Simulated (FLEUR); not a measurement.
# Magnetic state of GdS from several starts, part 3 of 3

Wanted: the moments of GdS and the energy of each order that was tried.

FLEUR MaX-R8.1; PBEsol with U = 6.7 eV, J = 0.7 eV on Gd f; all-electron FLAPW, Dirac cores, scalar-relativistic bands.

So far, largest spin moment in the muffin-tin sphere (μB): step 2 (start 1: ferro +) 7.06; step 3 (order 2, typed as antiferro q=(0,0,1/2) +-) 7.15; step 4 (start 3: antiferro q=(0,1/2,1/2) +-) 7.10.

**6. Spin–orbit coupling, moments along [001]**

Level of this step: PBEsol with U = 6.7 eV, J = 0.7 eV on Gd f; all-electron FLAPW, Dirac cores, scalar-relativistic bands with spin-orbit coupling (FLEUR).

Spin–orbit coupling ties the spins to the lattice and lets orbital moments form.

A new self-consistent run of the start antiferro q=(0,0,1/2) +-, with the moments along z. Here n_mmp_mat seeds f states of whole m by Hund's three rules. The k list default-1 (kpts.xml, not shown) is a Γ-centred 6×6×3 mesh.

inp.xml

```
<?xml version="1.0" encoding="UTF-8" standalone="no"?>
<fleurInput fleurInputVersion="0.39">
   <comment>
      GdS
   </comment>
   <calculationSetup>
      <cutoffs Kmax="3.69" Gmax="11.1" GmaxXC="11.1" numbands="128"/>
      <scfLoop itmax="130" minDistance="0.0001" maxIterBroyd="15" imix="Anderson" alpha="0.05" precondParam="0.0" spinf="2.0" sdNocoIR="T"/>
      <coreElectrons ctail="T" frcor="F" kcrel="0" coretail_lmax="0"/>
      <xcFunctional name="PBEs" relativisticCorrections="F"/>
      <magnetism jspins="2"/>
      <soc l_soc="T" theta="0.0" phi="0.0" spav="F"/>
      <expertModes spex="0" secvar="F"/>
      <geometryOptimization l_f="F" forcealpha="1.0" forcemix="BFGS" epsdisp="0.00001" epsforce="0.00001"/>
      <ldaU l_linMix="F" mixParam="0.05" spinf="1.0"/>
   </calculationSetup>
   <cell>
      <bzIntegration valenceElectrons="48.0" mode="hist" fermiSmearingEnergy="0.00293995">
         <kPointListSelection listName="default-1"/>
         <xi:include xmlns:xi="http://www.w3.org/2001/XInclude" href="kpts.xml"> </xi:include>
      </bzIntegration>
      <xi:include xmlns:xi="http://www.w3.org/2001/XInclude" href="sym.xml"> </xi:include>
      <bulkLattice scale="1.0">
         <bravaisMatrix>
            <row-1>    0.0000000000000000     5.2829153233779733     5.2829153233779733</row-1>
            <row-2>    5.2829153233779733     0.0000000000000000     5.2829153233779733</row-2>
            <row-3>   10.5658306467559466    10.5658306467559466     0.0000000000000000</row-3>
         </bravaisMatrix>
      </bulkLattice>
   </cell>
   <atomSpecies>
      <species name="Gadolinium7.000" element="Gd" atomicNumber="64">
         <mtSphere radius="2.8" gridPoints="925" logIncrement="0.014"/>
         <atomicCutoffs lmax="10" lnonsphr="8"/>
         <electronConfig flipSpins="F">
            <coreConfig>(1s1/2) (2s1/2) (2p1/2) (2p3/2) (3s1/2) (3p1/2) (3p3/2) (4s1/2) (3d3/2) (3d5/2) (4p1/2) (4p3/2) (4d3/2) (4d5/2)</coreConfig>
            <valenceConfig>(5s1/2) (5p1/2) (5p3/2) (6s1/2) (4f5/2) (4f7/2) (5d3/2) (5d5/2)</valenceConfig>
            <stateOccupation state="(4f5/2)" spinUp="2.5" spinDown="0.5"/>
            <stateOccupation state="(4f7/2)" spinUp="4.0" spinDown="0.0"/>
            <stateOccupation state="(5d3/2)" spinUp="0.4" spinDown="0.0"/>
            <stateOccupation state="(5d5/2)" spinUp="0.6" spinDown="0.0"/>
         </electronConfig>
         <energyParameters s="6" p="6" d="5" f="4"/>
         <ldaU l="3" U="6.7" J="0.7" l_amf="F"/>
         <lo type="SCLO" l="0" n="5" eDeriv="0"/>
         <lo type="SCLO" l="1" n="5" eDeriv="0"/>
      </species>
      <species name="Gadolinium-7.000" element="Gd" atomicNumber="64">
         <mtSphere radius="2.8" gridPoints="925" logIncrement="0.014"/>
         <atomicCutoffs lmax="10" lnonsphr="8"/>
         <electronConfig flipSpins="F">
            <coreConfig>(1s1/2) (2s1/2) (2p1/2) (2p3/2) (3s1/2) (3p1/2) (3p3/2) (4s1/2) (3d3/2) (3d5/2) (4p1/2) (4p3/2) (4d3/2) (4d5/2)</coreConfig>
            <valenceConfig>(5s1/2) (5p1/2) (5p3/2) (6s1/2) (4f5/2) (4f7/2) (5d3/2) (5d5/2)</valenceConfig>
            <stateOccupation state="(4f5/2)" spinUp="0.5" spinDown="2.5"/>
            <stateOccupation state="(4f7/2)" spinUp="0.0" spinDown="4.0"/>
            <stateOccupation state="(5d3/2)" spinUp="0.0" spinDown="0.4"/>
            <stateOccupation state="(5d5/2)" spinUp="0.0" spinDown="0.6"/>
         </electronConfig>
         <energyParameters s="6" p="6" d="5" f="4"/>
         <ldaU l="3" U="6.7" J="0.7" l_amf="F"/>
         <lo type="SCLO" l="0" n="5" eDeriv="0"/>
         <lo type="SCLO" l="1" n="5" eDeriv="0"/>
      </species>
      <species name="Sulfur (S)" element="S" atomicNumber="16">
         <mtSphere radius="2.03" gridPoints="671" logIncrement="0.017"/>
         <atomicCutoffs lmax="8" lnonsphr="6"/>
         <electronConfig flipSpins="F">
            <coreConfig>(1s1/2) (2s1/2) (2p1/2) (2p3/2)</coreConfig>
            <valenceConfig>(3s1/2) (3p1/2) (3p3/2)</valenceConfig>
            <stateOccupation state="(3p1/2)" spinUp="0.666667" spinDown="0.666667"/>
            <stateOccupation state="(3p3/2)" spinUp="1.333333" spinDown="1.333333"/>
         </electronConfig>
         <energyParameters s="3" p="3" d="3" f="4"/>
      </species>
   </atomSpecies>
   <atomGroups>
      <atomGroup species="Gadolinium7.000">
         <relPos label="                   1">.0000000000 .0000000000 .0000000000</relPos>
         <force calculate="T" relaxXYZ="TTT"/>
      </atomGroup>
      <atomGroup species="Gadolinium-7.000">
         <relPos label="                   2">.0000000000 .0000000000 1.000/2.000</relPos>
         <force calculate="T" relaxXYZ="TTT"/>
      </atomGroup>
      <atomGroup species="Sulfur (S)">
         <relPos label="                   3">1.000/2.000 1.000/2.000 1.000/4.000</relPos>
         <relPos label="                   4">1.000/2.000 1.000/2.000 -1.000/4.000</relPos>
         <force calculate="T" relaxXYZ="TTT"/>
      </atomGroup>
   </atomGroups>
   <output dos="F" band="F" slice="F">
      <bandDOS minEnergy="-.5*Htr" maxEnergy="0.5*Htr" sigma="0.015" storeEVData="T"/>
      <plotting iplot="0" polar="F">
         <plot TwoD="T" vec1="  1.0  0.0  0.0" vec2="  0.0  1.0  0.0" vec3="  0.0  0.0  1.0" zero="  0.0  0.0  0.0" file="plot"/>
      </plotting>
      <moessbauerParams electricFieldGradient="F" isomerShift="F" coreHyperfine="F" valenceHyperfine="F"/>
   </output>
</fleurInput>
```

crystal.txt

```
GdS
&input film=F cartesian=F /
0.00000000000  2.79559839630  2.79559839630
2.79559839630  0.00000000000  2.79559839630
5.59119679260  5.59119679260  0.00000000000
1.8897261246
1.0 1.0 1.0

4
64 0.00000000000  0.00000000000  0.00000000000 : 7.000
64 0.00000000000  0.00000000000  0.50000000000 : -7.000
16 0.50000000000  0.50000000000  0.25000000000
16 0.50000000000  0.50000000000  0.75000000000

&soc 0.0000000 0.0000000 /
&kpt div1=6 div2=6 div3=3 gamma=T /
```

Run with:

```
$ OMP_NUM_THREADS=1 inpgen -f crystal.txt > inpgen.log  # inp.xml is then edited as shown
$ OMP_NUM_THREADS=1 mpirun -n 4 fleur_MPI > fleur.log
```

The log of the run:

```text
[banner, memory and clock lines left out]
Welcome to FLEUR        (www.flapw.de)
      MaX-Release 8.1          (www.max-centre.eu)

 ========== k-point set info ==========
 Selected k-point list: default-1
 k-point list type: mesh
 6 x 6 x 3
 Number of k points: 56

 [... set-up left out ...]
 Iteration:     1   Distance:      23.21696813 me/bohr^3
 Iteration:     2   Distance:      22.19626091 me/bohr^3
 Iteration:     3   Distance:       7.03072818 me/bohr^3
 Iteration:     4   Distance:       3.60281910 me/bohr^3
 Iteration:     5   Distance:       1.32640467 me/bohr^3
 Iteration:     6   Distance:       0.25135719 me/bohr^3
 Iteration:     7   Distance:       0.21507004 me/bohr^3
 Iteration:     8   Distance:       0.07372830 me/bohr^3
 Iteration:     9   Distance:       0.02835169 me/bohr^3
 Iteration:    10   Distance:       0.01371260 me/bohr^3
 Iteration:    11   Distance:       0.00184866 me/bohr^3
 Iteration:    12   Distance:       0.00137113 me/bohr^3
 Iteration:    13   Distance:       0.00036931 me/bohr^3
 Iteration:    14   Distance:       0.00018414 me/bohr^3
 Iteration:    15   Distance:       0.00017296 me/bohr^3
 Iteration:    16   Distance:       0.00015902 me/bohr^3
 Iteration:    17   Distance:       0.00009780 me/bohr^3

 ********************************************************************
 Run finished successfully
 Stop message:
   all done
 ********************************************************************

--- out.xml (last complete iteration) ---
<iteration numberForCurrentRun="   17" overallNumber="   17">
         [... left out ...]
         <bandgap value="0.0000033780" units="eV"/>
         <sumValenceSingleParticleEnergies value="-7.1686366700" units="Htr"/>
         <FermiEnergy value="0.3772923606" units="Htr"/>
         [... left out ...]
         <magneticMomentsInMTSpheres units="muBohr">
            <globalMagMoment atomType="1" vec="0.00000   0.00000   7.13800"/>
            <globalMagMoment atomType="2" vec="0.00000   0.00000  -7.13800"/>
            <globalMagMoment atomType="3" vec="0.00000   0.00000   0.00000"/>
         </magneticMomentsInMTSpheres>
         <orbitalMomentsInMTSpheres units="muBohr">
            <globalMagMoment atomType="1" vec="-0.00084  -0.00084  -0.00805"/>
            <globalMagMoment atomType="2" vec="0.00084   0.00084   0.00805"/>
            <globalMagMoment atomType="3" vec="0.00000   0.00000   0.00000"/>
         </orbitalMomentsInMTSpheres>
         [... left out ...]
         <totalEnergy value="   -23350.8983594188" units="Htr">
            <sumOfEigenvalues value="   -14320.5093848361">
               <coreElectrons value="-14313.3407481661"/>
               <valenceElectrons value="-7.1686366700"/>
            </sumOfEigenvalues>
         [... left out ...]
            <freeEnergy value="-23350.8990480149"/>
            <extrapolationTo0K value="-23350.8987037169"/>
         </totalEnergy>
         [... left out ...]
         <ldaUDensityMatrixConvergence>
            <distance spin="1" distance="0.000001"/>
            <distance spin="2" distance="0.000002"/>
         </ldaUDensityMatrixConvergence>
         <densityConvergence units="me/bohr^3">
            <chargeDensity spin="1" distance="0.0000506727"/>
            <chargeDensity spin="2" distance="0.0000684462"/>
            <overallChargeDensity distance="0.0000702860"/>
            <spinDensity distance="0.0000978012"/>
         </densityConvergence>
      </iteration>
```

Run time: 3.2 min. Hardware: 4 MPI ranks of Intel Xeon Platinum 8488C (Sapphire Rapids), shared host; peak memory 0.82 GiB; 13 min of CPU time.

Spin moment in the muffin-tin sphere by atom:

| atom | spin moment in the muffin-tin sphere (μB) |
| --- | --- |
| Gd1 | 7.14 |
| Gd2 | -7.14 |
| S3 | 0.00 |
| S4 | 0.00 |

Numbers from this step:

```
free energy                                                       : -635410.3332 eV
program's band gap on this mesh (in a metal only a level spacing) : 3.38e-6 eV
magnetization                                                     : 0 μB
final state                                                       : antiferromagnetic
orbital moment along the spin                                     : -0.00805 μB
```

Orbital moment in the sphere, along the spin axis by atom:

| atom | orbital moment in the sphere, along the spin axis (μB) |
| --- | --- |
| Gd1 | -0.0080 |
| Gd2 | 0.0080 |
| S3 | 0.0000 |
| S4 | 0.0000 |

**7. What came out**

| Quantity | Value |
| --- | --- |
| lowest state found | antiferromagnetic (typed antiferro q=(0,0,1/2) +-) |
| largest site spin moment | 7.15 μB |
| next finished state | antiferromagnetic, 16.5 meV a seeded atom higher |
| orbital moment on the atom of largest spin, along its spin (spin–orbit run) | -0.00805 μB |
| spin plus orbital moment | Gd 7.13 μB |

In words: The lowest state found is antiferromagnetic, reached from the start antiferro q=(0,0,1/2) +-, with moments up to 7.15 μB. The next finished state costs 17 meV a seeded atom. The shell is near half filling, where Hund's rules give no orbital moment. Only 3 starts were tried; other patterns of signs, canted and longer-period orders were not. The f shell is half filled, so the spin-only picture is fair.

[Logs and program files are shortened in this print: banners, set-up blocks, solver, clock and traceback lines can be left out without a mark of their own.]

[Logs are printed without paths, hosts, clocks, repeated set-up lines and the standing remarks that a program may print on its own settings, such as how far it seeks lower states.]

[Hosts, paths, dates, database ids (printed as entryN), source tags and the programs' standing remarks are cut or masked in the printed files.]

[Where a cell is said to come from a database of computed structures, the database is the Materials Project.]
